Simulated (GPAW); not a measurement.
# Optical response of MgTe

Aim: the dielectric function of MgTe, and the optical constants that follow from it.

Main program and level: GPAW 26.7.0; DFT, LDA, plane-wave PAW (GPAW data sets), scalar-relativistic, RPA, optical limit.

Most raw output is cut from this account.

## (1) Starting point

It takes space group F-43m (No. 216, cubic). The conventional cell has a = 6.464 Å, b = 6.464 Å, c = 6.464 Å, α = 90.00°, β = 90.00°, γ = 90.00°. Nearest to Te lie 4 Mg at 2.80 Å. Mg has 4 Te at 2.80 Å nearest. Farther neighbours and most contacts between anions are not listed.

Structure file:

```cif
data_structure
_symmetry_space_group_name_H-M 'F-43m'
_symmetry_Int_Tables_number 216
_cell_length_a 6.4640
_cell_length_b 6.4640
_cell_length_c 6.4640
_cell_angle_alpha 90.000
_cell_angle_beta 90.000
_cell_angle_gamma 90.000
_cell_volume 270.09
loop_
_atom_site_label
_atom_site_type_symbol
_atom_site_symmetry_multiplicity
_atom_site_Wyckoff_symbol
_atom_site_fract_x
_atom_site_fract_y
_atom_site_fract_z
_atom_site_occupancy
Te1 Te 4 d 0.25000 0.25000 0.75000 1
Mg1 Mg 4 a 0.00000 0.00000 0.00000 1
```

## (2) Ground state

First the ground state: is it a metal or has it a gap?

This step: DFT, LDA, plane-wave PAW (GPAW data sets), scalar-relativistic, ground state (GPAW 26.7.0).

File gs.py:

```python
from ase import Atoms
from ase.dft.bandgap import bandgap
from gpaw import GPAW, PW, FermiDirac

atoms = Atoms(['Te', 'Mg'],
              cell=[[0.000000000000, 3.231998823900, 3.231998823900],
                    [3.231998823900, 0.000000000000, 3.231998823900],
                    [3.231998823900, 3.231998823900, 0.000000000000]],
              scaled_positions=[[0.250000000000, 0.250000000000, 0.250000000000],
                                [0.000000000000, 0.000000000000, 0.000000000000]],
              pbc=[True, True, True])
atoms.calc = GPAW(mode=PW(450), xc='LDA', kpts={'size': (6, 6, 6), 'gamma': True},
                  occupations=FermiDirac(0.05), maxiter=150, txt='gs.txt')
print('energy (eV)', atoms.get_potential_energy())
print('Fermi level (eV)', atoms.calc.get_fermi_level())
print('valence electrons', atoms.calc.get_number_of_electrons())
print('gap (eV)', bandgap(atoms.calc, output=None)[0])
print('direct gap (eV)', bandgap(atoms.calc, direct=True, output=None)[0])
atoms.calc.write('gs.gpw')
```

Started as:

```console
$ OMP_NUM_THREADS=1 python gs.py
```

Elapsed: 4.6 s, on 1 thread of Arm Neoverse V2, shared host; peak memory 0.14 GiB.

Read-outs, printed or worked out from the files:

| Quantity | Value |
| --- | --- |
| energy | -7.419 eV |
| Fermi energy | 2.791 eV |
| gap on the k-mesh | 2.195 eV |
| direct gap on the mesh | 2.195 eV |
| electrons | 16 |

There is a gap, 2.20 eV on this mesh (points off the mesh can give less), so no carriers' term is needed.

## (3) Bands for the response

At the fixed density, many empty bands are solved on the mesh of the response, since the spectrum sums over them.

This step: DFT, LDA, plane-wave PAW (GPAW data sets), scalar-relativistic, bands at fixed density (GPAW 26.7.0).

File nscf.py:

```python
from ase.dft.bandgap import bandgap
from gpaw import GPAW, FermiDirac

calc = GPAW('gs.gpw').fixed_density(kpts={'size': (16, 16, 16), 'gamma': True}, nbands=47, convergence={'bands': 41},
                                    occupations=FermiDirac(0.001), txt='nscf.txt')
print('gap (eV)', bandgap(calc, output=None)[0])
print('direct gap (eV)', bandgap(calc, direct=True, output=None)[0])
print('top band over the Fermi level (eV)', min(calc.get_eigenvalues(kpt=k)[40] for k in range(len(calc.get_ibz_k_points()))) - calc.get_fermi_level())
calc.write('full.gpw', mode='all')
```

Started as:

```console
$ OMP_NUM_THREADS=1 python nscf.py
```

Run time: 3.6 min. Hardware: 1 thread; peak memory 0.35 GiB.

## (4) Dielectric function, RPA

Transitions between filled and empty bands, summed over the zone, give the optical response, so mesh, band count and broadening shape it.

The induced potential is part of this response.

This step: DFT, LDA, plane-wave PAW (GPAW data sets), scalar-relativistic, RPA, optical limit (GPAW 26.7.0).

File df.py:

```python
from gpaw.response.df import DielectricFunction

df = DielectricFunction('full.gpw', frequencies={'type': 'nonlinear', 'domega0': 0.03, 'omega2': 8},
                        ecut=50,
                        eta=0.1,
                        nbands=41,
                        txt='df.txt')
for direction in ['x']:
    df.get_dielectric_function(xc='RPA', direction=direction, filename=f'df_{direction}.csv')
```

Started as:

```console
$ OMP_NUM_THREADS=1 python df.py
```

Elapsed: 22 s, on 1 thread; peak memory 0.3 GiB.

Read-outs, printed or worked out from the files:

```
electronic dielectric constant ε∞, mean over x, y and z (by symmetry where fewer were run) : 5.175
main peak of Im epsilon, first axis                                                        : 4.531 eV
```

Some rows of df_x.csv (energy; Re and Im without local fields; Re and Im with them):

```text
0.000000, 6.201605, 0.000000, 5.174769, -0.000000
0.460735, 6.253643, 0.022954, 5.215028, 0.017766
0.943989, 6.430042, 0.051523, 5.351709, 0.039980
1.451455, 6.792775, 0.095991, 5.634137, 0.075088
1.984998, 7.531297, 0.214531, 6.219614, 0.174637
2.546682, 8.528904, 1.021344, 6.939931, 0.894211
3.138794, 10.180211, 1.825547, 8.018000, 1.476811
3.763875, 10.863050, 7.877979, 8.481969, 6.004122
4.424758, 9.199598, 17.015785, 8.466846, 11.013635
5.124608, -0.905900, 8.230222, -0.626985, 6.555509
5.866977, 0.144433, 8.326004, 0.879436, 5.021717
6.655862, -3.242249, 6.108503, -0.480665, 5.167930
7.495775, -2.950652, 3.232944, -1.453354, 3.635511
8.391833, -2.011632, 2.135688, -0.987472, 2.387624
9.349861, -1.432459, 1.179962, -0.944206, 1.514716
10.376517, -0.886925, 0.707523, -0.658387, 0.953550
11.479449, -0.347015, 0.452471, -0.241047, 0.501333
12.667487, -0.033199, 0.415710, 0.077373, 0.396610
13.950874, 0.151634, 0.364056, 0.290641, 0.298658
```

Values under the direct gap are tails of Lorentzian lines. Table of Im ε, E ∥ x by photon energy; read off at these points:

```csv
photon energy (eV),"Im ε, E ∥ x"
0.00,0
0.50,0.0194
1.00,0.0430
1.50,0.0798
2.00,0.182
2.50,0.887
3.00,1.65
3.50,3.85
4.00,6.35
4.50,13.1
5.00,7.66
5.50,5.29
6.00,5.41
6.28,6.33
6.50,4.70
7.00,3.68
7.50,3.61
8.00,2.38
8.50,2.32
9.00,1.59
9.50,1.38
10.00,1.12
10.50,0.904
11.00,0.609
11.50,0.502
12.00,0.480
12.50,0.438
13.00,0.409
13.50,0.361
14.00,0.298
14.50,0.366
```

Re ε, E ∥ x against photon energy:

```csv
photon energy (eV),"Re ε, E ∥ x"
0.0,5.17
0.5,5.22
1.0,5.37
1.5,5.67
2.0,6.24
2.5,6.91
3.0,7.60
3.5,9.36
4.0,8.40
4.5,6.21
5.0,-0.609
5.5,0.588
6.0,0.955
6.5,-1.03
7.0,-1.93
7.5,-1.47
8.0,-1.11
8.5,-1.19
9.0,-1.10
9.5,-0.949
10.0,-0.699
10.5,-0.657
11.0,-0.414
11.5,-0.230
12.0,-0.0676
12.5,0.0336
13.0,0.149
13.5,0.174
14.0,0.304
14.5,0.425
```

Values under the direct gap are tails of Lorentzian lines. Loss function −Im 1/ε at q → 0, E ∥ x against energy loss; read off at these points:

```csv
energy loss (eV),"loss function −Im 1/ε at q → 0, E ∥ x"
0.00,0
0.50,7.1e-4
1.00,0.00149
1.50,0.00248
2.00,0.00467
2.50,0.0183
3.00,0.0273
3.50,0.0375
4.00,0.0573
4.50,0.0620
5.00,0.130
5.50,0.187
6.00,0.179
6.50,0.203
7.00,0.213
7.50,0.237
8.00,0.345
8.50,0.341
9.00,0.426
9.50,0.492
10.00,0.641
10.50,0.723
11.00,1.12
11.50,1.64
12.00,2.04
12.50,2.27
12.67,2.43
13.00,2.16
13.50,2.25
14.00,1.64
14.50,1.16
```

Refractive index n and extinction k against photon energy:

```csv
photon energy (eV),n,k
0.0,2.27,0
0.5,2.29,0.00424
1.0,2.32,0.00928
1.5,2.38,0.0168
2.0,2.50,0.0365
2.5,2.63,0.168
3.0,2.77,0.297
3.5,3.12,0.616
4.0,3.08,1.03
4.5,3.22,2.04
5.0,1.88,2.04
5.5,1.72,1.54
6.0,1.80,1.51
6.5,1.38,1.71
7.0,1.05,1.74
7.5,1.10,1.64
8.0,0.871,1.37
8.5,0.843,1.38
9.0,0.648,1.23
9.5,0.602,1.15
10.0,0.559,1.01
10.5,0.480,0.942
11.0,0.402,0.759
11.5,0.401,0.626
12.0,0.457,0.526
12.5,0.486,0.450
13.0,0.540,0.378
13.5,0.536,0.337
14.0,0.604,0.246
14.5,0.702,0.261
```

Values under the direct gap are tails of Lorentzian lines. The Im ε, E ∥ x by photon energy; read off at these points:

```csv
photon energy (eV),without local fields,with local fields
0.00,0,0
0.50,0.0250,0.0194
1.00,0.0554,0.0430
1.50,0.102,0.0798
2.00,0.223,0.182
2.50,1.01,0.887
3.00,1.95,1.65
3.50,5.03,3.85
4.00,8.83,6.35
4.50,18.4,13.1
5.00,9.40,7.66
5.50,7.82,5.29
6.00,8.89,5.41
6.07,9.00,5.62
6.50,5.50,4.70
7.00,3.40,3.68
7.50,3.20,3.61
8.00,2.30,2.38
8.50,1.89,2.32
9.00,1.29,1.59
9.50,1.05,1.38
10.00,0.884,1.12
10.50,0.655,0.904
11.00,0.512,0.609
11.50,0.455,0.502
12.00,0.460,0.480
12.50,0.437,0.438
13.00,0.453,0.409
13.50,0.376,0.361
14.00,0.369,0.298
14.50,0.471,0.366
```

At chosen wavelengths:

```csv
wavelength (nm),n,k,R (%),1/α
1064,2.34,0.011,16.0,7.5 µm
800,2.39,0.018,16.8,3.6 µm
633,2.49,0.033,18.2,1.5 µm
532,2.62,0.097,20.1,438 nm
450,2.71,0.204,21.5,176 nm
405,2.77,0.277,22.5,116 nm
308,3.08,1.071,30.7,23 nm
```

Below the direct gap, k and the depth come from the tails of the Lorentzian lines, not from transitions.

Rows near the edge hang on the gap, which this functional as a rule makes too small, and phonon-assisted absorption is left out.

## (5) Summary of results

| Quantity | Value |
| --- | --- |
| electronic dielectric constant ε∞, mean over x, y and z (by symmetry where fewer were run) (RPA) | 5.17 |
| main peak of Im epsilon, first axis | 4.53 eV |

At this level (LDA, RPA) MgTe has ε∞ = 5.17 and n = 2.30 at 1550 nm, and Im ε peaks at 4.5 eV. On the mesh the gap is 2.20 eV and the least direct gap 2.20 eV. Local fields change the static value along x from 6.20 to 5.17 (-17 %). Distinct maxima of Im ε, read by a parabola through the highest points, lie at 4.53 eV (13), 6.27 eV (6.3), 6.73 eV (5.4) and 7.46 eV (3.7). Excitons and phonon-assisted transitions are missing; LDA gaps are as a rule too small, which pulls the onset down and ε∞ up. Spin-orbit coupling is left out although heavy atoms are present. The sum runs over mesh points, so small or evenly spaced maxima can still be ripples of the mesh.

[Machine, clock and banner lines and Python warnings are left out of the logs.]

[Logs are printed without paths, hosts, clocks, repeated set-up lines and the standing remarks that a program may print on its own settings, such as how far it seeks lower states.]

[Hosts, paths, dates, database ids (printed as entryN), source tags and the programs' standing remarks are cut or masked in the printed files.]
